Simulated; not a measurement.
**Effective band structure of Ag3Sb**

Aim: the bands of Ag3Sb unfolded onto the small cell's zone, to see what the superstructure does to them. Spin–orbit coupling is left out of the bands unless a step names it.

Main program and level: unnamed code; DFT, LDA, plane-wave PAW, default files, scalar-relativistic.

## (1) Set-up

It takes space group Pmmn (No. 59, orthorhombic). The conventional cell has a = 4.850 Å, b = 5.990 Å, c = 5.240 Å, α = 90.00°, β = 90.00°, γ = 90.00°. Sb has 12 Ag at 2.98 to 3.02 Å nearest. Nearest to Ag lie 8 Ag at 2.98 to 3.02 Å and 4 Sb at 2.99 to 3.00 Å. Nearest to Ag lie 8 Ag at 2.98 to 3.02 Å and 4 Sb at 2.98 to 3.02 Å. Farther neighbours are not listed.

## (2) Effective bands

The supercell folds the bands of 4 small cells together. Projecting each state on the small cell's wave vectors undoes that and gives the initial-state part of what angle-resolved photoemission maps, without matrix elements.

input.yaml reads:

```yaml
crystal:
  lattice:
    - [4.85, 0.0, 0.0]
    - [0.0, 5.99, 0.0]
    - [0.0, 0.0, 5.24]
  atoms:
    - { symbol: Sb, position: [0.5, 0.5, 0.333] }
    - { symbol: Sb, position: [0.0, 0.0, 0.667] }
    - { symbol: Ag, position: [0.0, 0.5, 0.667] }
    - { symbol: Ag, position: [0.5, 0.0, 0.333] }
    - { symbol: Ag, position: [0.5, 0.25, 0.833] }
    - { symbol: Ag, position: [0.5, 0.75, 0.833] }
    - { symbol: Ag, position: [0.0, 0.75, 0.167] }
    - { symbol: Ag, position: [0.0, 0.25, 0.167] }
kpoints:
  mp_grid: { grid: [8, 6, 6] }
  band_path:
    path:
      - [0.0, 0.0, 0.0]
      - [0.5, 0.0, 0.0]
      - [0.5, 0.5, 0.0]
      - [0.0, 0.5, 0.0]
      - [0.0, 0.0, 0.0]
      - [0.0, 0.0, 0.5]
      - [0.5, 0.0, 0.5]
      - [0.5, 0.5, 0.5]
      - [0.0, 0.5, 0.5]
      - [0.0, 0.0, 0.5]
    npoints: 5
scf:
  occupations: { method: fermi_dirac, width: 0.05 }
  n_extra_bands: 11
hamiltonian:
  xc: lda
  pseudopotentials: { kind: paw }
output:
  forces: true
  stress: true
  dos:
    projected: true
    de: 0.05
    e_range: [-30, 12]
    nscf_kmesh: { grid: [10, 8, 10] }
  fatbands: true
  eigenstates:
    kpoints:
      - [0.0, 0.0, 0.0]
      - [0.0, 0.08301783, 0.04192908]
      - [0.0, 0.16603567, 0.08385817]
      - [0.0, 0.2490535, 0.12578725]
      - [0.0, 0.33207133, 0.16771633]
      - [0.0, 0.41508917, 0.20964542]
      # [... 48 more points ...]
      - [0.5, -0.28051267, -0.077561]
      - [0.5, -0.335858, 0.006297]
    e_range: [-9.0, 4.0]
    unfold: { supercell_matrix: [[0, 0, 1], [2, 0, 0], [1, 2, 0]] }
```

Run with:

```
> dft run input.yaml --threads 4 --pin off --max-ram 10240MiB --backend cpu --events-out ev --progress --plain --runs-dir out
```

Numbers of over 12 decimals in the logs are rounded to 6 here.

Log:

```text
scf.n_extra_bands = 11 over 72 filled bands (N_el = 144.0): the run solves 83 bands
Engine: dft, aarch64-unknown-linux-gnu
Pseudopotentials: kind: paw
Pseudopotential: Sb, paw, valence charge 15, recommended cutoff 420 eV (normal), Sb.paw
Pseudopotential: Ag, paw, valence charge 19, recommended cutoff 420 eV (normal), Ag.paw
Functional definition: SPW92
  exchange = slater_x
  correlation = pw_c
Crystal: 8 atoms, lattice volume = 152.230 Å³
Basis set: ecut = 420 eV, 2969 PW (Γ)
Bands: 83, of which v1, the nominal top of the filled ones, is band 72 counted from 1 (71 counted from 0)
Symmetry: 8 space group operations
Space group: Pmmn (ITA 59), of the structure as read, at distance tolerance 5.3e-5 Å
k-points: 80 of 288
Non-local potential: Sb, projectors of the file, l = 0: 2, l = 1: 2, l = 2: 2, l = 3: 2
Non-local potential: Ag, projectors of the file, l = 0: 3, l = 1: 2, l = 2: 2, l = 3: 1
PAW form: soft (Blöchl's): semilocal exchange-correlation on the pseudo side does not see the compensation charge
PAW frozen core: Sb, regenerated for the run's functional, and the local potential with it (the file was generated under x = pbe(κ = 0.804, μ = 0.219515), c = pbe(β = 0.066725))
PAW frozen core: Ag, regenerated for the run's functional, and the local potential with it (the file was generated under x = pbe(κ = 0.804, μ = 0.219515), c = pbe(β = 0.066725))
PAW one-centre angular grid: Sb, 590 points (default); XC on 64 Gauss nodes
PAW one-centre angular grid: Ag, 590 points (default); XC on 64 Gauss nodes
Initial density: superposition of atomic densities (neutral atoms: chi_scale 0, normalization atom), corrected by the library's trained network
Initial wavefunctions: pseudopotential atomic-orbital guess
Functional: x = slater, c = lda
SCF iter   1: F=—  HF=-57420.106315 eV  |F-HF|=—  |Δ(HF+E_count)|=         —  Δρ=1.14e-2  dr2=1.51e-1  ethr=1.77e-3  ⟨swp⟩=6.0  Hψ=24222  notcnv=0  defer=17
preconditioner: auto → Kerker (q_TF=auto, 2.703 Å⁻¹)  [metal: Δε(μ)=0.017 eV  Ē_g=13.619 eV  σ=0.050 eV  W_gap=0.09  n_scr=44 (ndim 8)  ℏωp=29.5 eV  f_vac=0.000  D(μ)=1.94/eV (n_scr^D=6)]
SCF iter   2: F=—  HF=-57420.064890 eV  |F-HF|=—  |Δ(HF+E_count)|=   4.14e-2  Δρ=4.00e-3  dr2=1.10e-2  ethr=1.05e-4  ⟨swp⟩=2.0  Hψ=10833  notcnv=0  defer=254
SCF iter   3: F=—  HF=-57420.061865 eV  |F-HF|=—  |Δ(HF+E_count)|=   3.03e-3  Δρ=1.57e-3  dr2=1.37e-3  ethr=7.62e-6  ⟨swp⟩=2.0  Hψ=8504  notcnv=0  defer=254
SCF iter   4: F=—  HF=-57420.061600 eV  |F-HF|=—  |Δ(HF+E_count)|=   2.65e-4  Δρ=2.21e-4  dr2=1.00e-4  ethr=9.52e-7  ⟨swp⟩=2.8  Hψ=12416  notcnv=0  defer=254
SCF iter   5: F=—  HF=-57420.061606 eV  |F-HF|=—  |Δ(HF+E_count)|=   6.34e-6  Δρ=6.72e-5  dr2=1.24e-5  ethr=6.96e-8  ⟨swp⟩=2.7  Hψ=10016  notcnv=0  defer=254
SCF iter   6: F=—  HF=-57420.061597 eV  |F-HF|=—  |Δ(HF+E_count)|=   8.99e-6  Δρ=2.12e-5  dr2=6.56e-7  ethr=8.63e-9  ⟨swp⟩=2.0  Hψ=9440  notcnv=0  defer=254
SCF iter   7: F=—  HF=-57420.061597 eV  |F-HF|=—  |Δ(HF+E_count)|=   1.45e-7  Δρ=9.74e-6  dr2=1.55e-7  ethr=6.94e-11  ⟨swp⟩=9.6  Hψ=27646  notcnv=0
SCF iter   8: F=-57420.061597 eV  HF=-57420.061597 eV  |F-HF|=1.03e-8  |Δ(HF+E_count)|=   3.41e-8  Δρ=2.43e-6  dr2=1.65e-8  ethr=6.94e-11  ⟨swp⟩=4.0  Hψ=19999  notcnv=0
SCF 1 converged in 8 iterations: F = -57420.061597 eV  dr2 = 1.65e-8
  greatest PAW one-centre occupation: 1.002 electrons in one spin orbital (limit 2), on the Ag atom at site 7 (counted from 0), in its partial waves of l = 0
NSCF: frozen V_eff on 46 k-points
NSCF: frozen V_eff on 180 k-points
[...]
SCF converged after 8 iterations
Free energy (F): -57420.061597 eV
Harris-Foulkes:  -57420.061597 eV  (|F-HF|=1.03e-8)
Internal energy: -57420.045552 eV  (E = F + TS)
E sigma→0 (E₀):  -57420.053574 eV
Entropy (-TS):   -0.016045 eV (-2.006 meV/atom)
Fermi energy:    15.882081 eV
--- Per-component energies (eV) ---
  E_band       = -1783.904453
  E_kinetic    = 3582.382494
  E_local      = -16708.150292  (includes V_loc(G=0)·N_el)
  E_nonlocal   = 1254.873321
  E_hartree    = 7581.687844
  E_xc         = -1377.920701
  E_vxc        = -1602.469986  (∫ρ·V_xc dr)
  E_paw        = -31477.732748  (= ΣΔE_a)
  E_vpaw       = -3473.910908  (= ΣTr[D̂ρ^β])
  E_aug_tail   = 0.001541  (compensation charges beyond the density's cutoff)
  E_ewald      = -20280.653503
  E_core_change = 5.466492  (= ΣΔE_core)
  E_smearing   = -0.016045  (= −TS)
  E_closure    = -0.000000  (closes the sum)
  Σ components = -57420.061597   (vs F -57420.061597, Δ=0.00e0)
--- Forces (eV/Å), atoms counted from 1 ---
  atom   1  Sb     0.00000000     0.00000000    -0.16149570
  atom   2  Sb     0.00000000    -0.00000000     0.16149570
  atom   3  Ag     0.00000000     0.00000000     0.26601720
  atom   4  Ag     0.00000000    -0.00000000    -0.26601720
  atom   5  Ag     0.00000000    -0.02703709     0.26868027
  atom   6  Ag    -0.00000000     0.02703709     0.26868027
  atom   7  Ag     0.00000000    -0.02703709    -0.26868027
  atom   8  Ag    -0.00000000     0.02703709    -0.26868027
  max |Σ_I F_I| component: 1.04e-17 eV/Å
--- Stress (GPa, compression-positive) ---
       -5.277104       0.000000       0.000000
        0.000000      -5.736687      -0.000000
        0.000000      -0.000000      -5.265251
  P = ⅓ Tr σ = -5.4263 GPa (-54.263 kbar)
--- Band table (eV; the first three rows and the last of 80) ---
  k-point 0: bands = [... 68 lower, 13.2959, 14.2495, 14.6348, 15.3105, 16.0265, 16.7321, 17.1768, 18.7860, ... 7 higher]
  k-point 1: bands = [... 68 lower, 13.2682, 14.1112, 15.4753, 15.5933, 15.7593, 16.6049, 17.1889, 18.5511, ... 7 higher]
  k-point 2: bands = [... 68 lower, 13.5408, 14.1880, 14.8294, 15.9334, 16.1387, 16.8056, 17.4374, 18.4224, ... 7 higher]
  k-point 79: bands = [... 68 lower, 12.6462, 12.6462, 12.6467, 12.6467, 18.9508, 18.9508, 19.3474, 19.3474, ... 7 higher]
```

It took 67 s on 4 threads of Arm Neoverse V1, shared host; peak memory 1.3 GiB; 4.4 min of CPU time.

Numbers from this step:

| Item | Value |
| --- | --- |
| free energy | -57420.0616 eV |
| energy at zero smearing | -57420.0536 eV |
| smearing term TS | 0.01604 eV |
| Fermi energy | 15.88 eV |
| symmetry operations | 8 |
| pressure | -5.426 GPa |
| zero of energy | Fermi level |
| share of occupied states in no projected shell | 0.0089 of the occupied states in the window |
| DOS at the Fermi level | 1.782 states/eV/cell |

A(k,E), total over k along the path and E. Zero: Fermi level.

Values in eV⁻¹, 12 rows by 16 columns, each cell a mean:
```
0.06 0.25 0.47 0.85 0.39 0.26 0.92 0.27 0.12 0.19 0.18 0.06 0.19 0.53 0.24 0.72
0.13 0.23 0.34 0.32 0.32 0.47 0.51 0.22 0.10 0.29 0.05 0.07 0.15 0.31 0.48 0.92
0.32 0.29 0.42 0.28 0.46 0.70 0.50 0.33 0.27 0.18 0.12 0.13 0.09 0.25 0.31 0.63
0.33 0.31 0.77 0.37 0.63 0.48 0.34 0.57 0.42 0.27 0.05 0.07 0.03 0.28 0.65 1.02
0.22 0.70 0.27 0.43 0.24 0.62 0.40 0.49 0.22 0.20 0.07 0.11 0.09 0.09 0.33 0.71
0.49 0.34 0.18 0.61 0.91 0.46 0.12 0.26 0.60 0.17 0.20 0.16 0.25 0.48 1.16 0.24
0.87 0.41 0.71 1.18 0.67 0.59 0.82 0.45 0.71 0.86 0.48 0.53 0.89 1.49 0.99 0.63
2.88 2.47 2.33 1.77 2.09 2.23 2.32 2.64 2.94 3.20 2.93 2.75 2.67 2.74 2.53 2.05
2.85 3.27 2.75 2.66 2.26 2.20 2.48 2.80 2.70 2.77 3.26 3.29 2.97 2.32 2.22 2.83
0.95 1.03 1.56 1.70 1.99 2.02 1.65 1.27 1.05 0.96 0.95 0.99 1.24 1.47 1.50 1.57
0.11 0.21 0.29 0.28 0.26 0.33 0.45 0.29 0.12 0.10 0.16 0.26 0.38 0.22 0.22 0.17
0.04 0.04 0.05 0.05 0.05 0.05 0.06 0.05 0.04 0.04 0.04 0.05 0.05 0.05 0.05 0.05
```
Columns: k along the path (Å⁻¹) from 0 to 5.85 (not evenly spaced); rows upwards: E (eV) from -8.69 to 3.25.

The electronic bands at the labelled points (eV, zero at the Fermi level; # counts the bands kept):

```
          point    #35    #36    #37    #38    #39    #40   #41   #42
              Γ  -2.58  -1.62  -1.24  -0.56   0.15   0.86  1.30  2.91
0.60 of the way  -2.36  -2.00  -1.79  -0.98   0.57   0.58  2.21  3.09
              X  -2.15  -2.15  -1.95  -1.95   0.52   0.52  2.65  2.65
0.60 of the way  -1.67  -1.67  -0.49  -0.49   0.23   0.23  2.08  2.08
              S  -1.02  -1.02  -0.26  -0.26  -0.15  -0.15  1.77  1.77
0.40 of the way  -1.41  -1.41  -0.89  -0.89   1.20   1.20  1.93  1.93
              Y  -1.20  -1.20  -1.01  -1.01   0.40   0.40  2.00  2.00
0.40 of the way  -2.09  -1.71  -0.82  -0.15   0.07   0.66  1.26  1.95
              Γ  -2.58  -1.62  -1.24  -0.56   0.15   0.86  1.30  2.91
0.40 of the way  -2.47  -1.88  -0.43  -0.20   0.11   0.67  1.32  2.64
              Z  -2.62  -1.42  -0.76  -0.49   0.06   0.86  2.47  2.52
0.60 of the way  -3.03  -2.43  -2.40  -1.86  -0.22   1.07  1.94  2.51
              U  -2.65  -2.65  -2.41  -2.41  -0.23  -0.23  1.82  1.82
0.60 of the way  -3.24  -3.24  -2.73  -2.73   1.26   1.26  3.35  3.35
              R  -3.23  -3.23  -3.23  -3.23   3.08   3.08  3.48  3.48
0.40 of the way  -2.67  -2.67  -1.83  -1.83   1.97   1.97  3.67  3.67
              T  -0.97  -0.97  -0.01  -0.01   1.03   1.03  2.06  2.06
0.60 of the way  -2.01  -0.59  -0.44  -0.27   0.27   0.42  2.16  2.28
              Z  -2.62  -1.42  -0.76  -0.49   0.06   0.86  2.47  2.52
```

Of the projections kept (Sb s, Sb p, Ag s, Ag d, not projected), the largest for each band there; the rest of the weight can lie on other orbitals:

```
point        #35        #36        #37        #38        #39        #40                 #41                 #42
    Γ  Ag d 0.61  Ag s 0.48  Sb s 0.40  Ag s 0.42  Sb p 0.82  Sb p 0.81           Ag s 0.51  not projected 0.42
    X  Sb p 0.58  Sb p 0.58  Sb p 0.48  Sb p 0.48  Ag s 0.62  Ag s 0.62           Ag s 0.44           Ag s 0.44
    S  Sb p 0.43  Sb p 0.43  Sb p 0.58  Sb p 0.58  Ag s 0.44  Ag s 0.44  not projected 0.43  not projected 0.43
    Y  Sb p 0.55  Sb p 0.55  Sb p 0.64  Sb p 0.64  Ag s 0.63  Ag s 0.63           Ag s 0.38           Ag s 0.38
    Γ  Ag d 0.61  Ag s 0.48  Sb s 0.40  Ag s 0.42  Sb p 0.82  Sb p 0.81           Ag s 0.51  not projected 0.42
    Z  Ag d 0.56  Sb p 0.49  Sb p 0.66  Sb p 0.63  Ag s 0.74  Ag s 0.55  not projected 0.80           Ag s 0.62
```

Peaks of A(k,E) at the labelled points: for each region the eleven nearest the zero at most, each over 6 % of that point's highest, and the highest may be left out; weight and spread sum the levels within three half widths or 0.3 eV, so near peaks share levels. Peaks of the spectral function, the first 40 of 58 rows:

```
point  weight on  E (eV)  A (1/eV)  weight near the peak  rms spread of levels (eV)
    Γ      total   -5.89     1.861                 1.002                       0.15
    Γ      total   -5.39     2.803                 2.497                      0.205
    Γ      total   -5.05     3.512                 3.078                      0.238
    Γ      total   -4.41     3.445                  3.54                      0.254
    Γ      total   -4.15     3.989                 3.223                      0.236
    Γ      total   -3.19     2.106                 0.953                      0.101
    Γ      total   -1.61     0.249                 0.199                      0.178
    Γ      total   -1.23     0.398                 0.199                      0.178
    Γ      total   -0.57      0.93                 0.414                          0
    Γ      total    1.31     0.775                 0.392                      0.135
    M      total   -5.23     3.823                 3.193                      0.255
    M      total   -4.93     2.898                  2.92                      0.224
    M      total   -4.37     2.195                 1.146                      0.169
    M      total   -3.71     2.223                 1.236                      0.101
    M      total   -3.21     1.143                 0.683                      0.193
    M      total   -2.67     1.765                 0.841                      0.053
    M      total   -1.43     1.052                 0.457                          0
    M      total   -0.49     0.399                 0.178                       0.12
    M      total    0.05     0.517                 0.207                          0
    M      total    0.85     0.421                  0.17                          0
    M      total    2.51     2.601                 1.425                      0.087
    K      total   -4.57     1.744                 1.968                      0.282
    K      total   -4.23     2.767                 2.505                      0.234
    K      total   -3.93     2.876                  2.18                      0.171
    K      total   -2.59     1.149                 0.491                      0.016
    K      total   -1.67     0.776                 0.373                        0.1
    K      total   -0.79     1.122                 0.468                          0
    K      total   -0.07      1.64                 0.731                      0.017
    K      total    0.77     1.084                 0.808                       0.16
    K      total    1.07      1.09                 0.808                       0.16
    K      total    2.19     0.671                 0.293                          0
    A      total   -6.55     1.424                 0.627                      0.084
    A      total   -5.57     3.091                 3.517                      0.184
    A      total   -5.21     5.677                 4.015                      0.257
    A      total   -4.75     2.942                 3.475                      0.364
    A      total   -4.31     5.049                 2.979                      0.156
    A      total   -3.07     0.579                 0.192                          0
    L      total   -6.73     0.615                 0.196                          0
    L      total   -5.93     3.396                 2.829                      0.187
    L      total   -5.55     3.444                 3.104                      0.207
```

The DOS has structure finer than the step of the table below, so its rows give means over 1 eV, whole bins alone (the curve runs from -30.0 to 5.03 eV). Peaks (eV: height): total -29.2: 200, -4.3: 30.5; Ag 4d -5.9: 21.1, -5.6: 25.0, -5.2: 24.7, -4.3: 29.7; Sb 5p -6.7: 3.22, -6.1: 2.50, -1.7: 1.48, 0.7: 1.23; Ag 5s -6.7: 3.04, 0.7: 1.62, 2.1: 2.09, 2.4: 2.05; Sb 5s -10.3: 7.62.

* holds the states left over by the projection beside any projected weight of its own. The DOS by E, zero at the Fermi level; means over each step; values in states/eV/cell:

```
E (eV)  total    Ag 4d   Sb 5p    Ag 5s   Sb 5s   Ag 5p*    Sb 4d
   -29   20.0  0.00667  1.9e-4  0.00787  1.7e-5   1.9e-4     20.0
   -28      0        0       0        0       0        0        0
   -27      0        0       0        0       0        0        0
   -26      0        0       0        0       0        0        0
   -25      0        0       0        0       0        0        0
   -24      0        0       0        0       0        0        0
   -23      0        0       0        0       0        0        0
   -22      0        0       0        0       0        0        0
   -21      0        0       0        0       0        0        0
   -20      0        0       0        0       0        0        0
   -19      0        0       0        0       0        0        0
   -18      0        0       0        0       0        0        0
   -17      0        0       0        0       0        0        0
   -16      0        0       0        0       0        0        0
   -15      0        0       0        0       0        0        0
   -14      0        0       0        0       0        0        0
   -13      0        0       0        0       0        0        0
   -12      0        0       0        0       0        0        0
   -11   1.51   0.0665  0.0140    0.502   0.920  0.00795        0
   -10   2.49    0.305  0.0156    0.271    1.88   0.0178        0
    -9      0        0       0        0       0        0        0
    -8      0        0       0        0       0        0        0
    -7   3.04     1.31   0.851    0.823  0.0434   0.0157   4.1e-4
    -6   16.6     14.0    1.52    0.893  0.0397   0.0789  0.00383
    -5   22.9     21.5   0.756    0.426  0.0843    0.146  0.00324
    -4   19.0     18.1   0.408    0.263   0.127   0.0899  0.00209
    -3   3.85     2.07   0.911    0.522   0.250   0.0981   5.7e-4
    -2   3.26     1.00    1.34    0.543   0.201    0.173   6.5e-4
    -1   2.42    0.515    1.24    0.378  0.0782    0.206   4.4e-4
     0   2.03    0.278   0.863    0.530   0.110    0.247   4.8e-4
     1   2.76    0.218   0.781     1.09   0.155    0.517   8.5e-4
     2   2.79    0.179   0.675     1.21  0.0338    0.684   8.2e-4
     3   3.62    0.163   0.794     1.55  0.0245     1.08   8.2e-4
     4   3.16   0.0834   0.515    0.938  0.0150     1.61   3.8e-4
```

This run's widths, added to any smearing of the DOS itself: Gaussian 0.35 eV, Lorentzian 0.2 eV plus 0.05 an eV of depth. Table of intensity by binding energy, zero at the Fermi level; values in % of the maximum within 13 eV:

```
binding energy (eV)  21.2 eV  150 eV  1253.6 eV  1486.7 eV  5414.7 eV
                 -1     1.07    1.01      0.808      0.821       1.12
                  0     6.79    5.19       2.61       2.75       6.05
                  1     16.2    11.5       5.97       6.29       13.6
                  2     19.9    17.4       9.72       10.1       19.2
                  3     25.4    25.7       18.9       19.2       26.7
                  4     82.0    82.8       82.4       82.4       82.7
                  5     98.4    97.3       96.4       96.4       97.7
                  6     73.5    70.1       64.6       64.9       71.7
                  7     17.8    17.7       12.9       13.1       18.4
                  8     3.69    4.49       3.30       3.35       4.60
                  9     1.86    4.45       2.07       2.14       4.36
                 10     2.13    21.7       4.52       4.99       20.1
                 11     1.31    16.6       3.20       3.56       15.3
                 12        -    3.22       1.04       1.10       3.14
                 13        -    1.32      0.681      0.708       1.44
                 14        -   0.793      0.566      0.583      0.978
                 15        -   0.562      0.520      0.534      0.796
                 16        -   0.438      0.510      0.522      0.720
                 17        -   0.365      0.525      0.538      0.701
                 18        -   0.322      0.564      0.578      0.725
                 19        -   0.298      0.630      0.646      0.788
                 20        -   0.291      0.731      0.749      0.895
                 21        -   0.300      0.879      0.901       1.06
                 22        -   0.329       1.10       1.13       1.32
                 23        -   0.385       1.45       1.48       1.72
                 24        -   0.488       2.01       2.06       2.37
                 25        -   0.683       3.02       3.10       3.55
                 26        -    1.09       5.07       5.20       5.95
                 27        -    2.10       10.1       10.4       11.9
                 28        -    5.48       26.9       27.6       31.5
                 29        -    14.7       72.4       74.3       84.8
```

[end of part 1 of 2]

[Logs are printed without paths, hosts, clocks, repeated set-up lines and the standing remarks that a program may print on its own settings, such as how far it seeks lower states.]

[Hosts, paths, dates, database ids (printed as entryN), source tags and the programs' standing remarks are cut or masked in the printed files.]

[Maps of the electrostatic potential energy from the program leave out the sawtooth potential of an applied field or a dipole correction, so their vacuum need not be flat; work functions include it.]
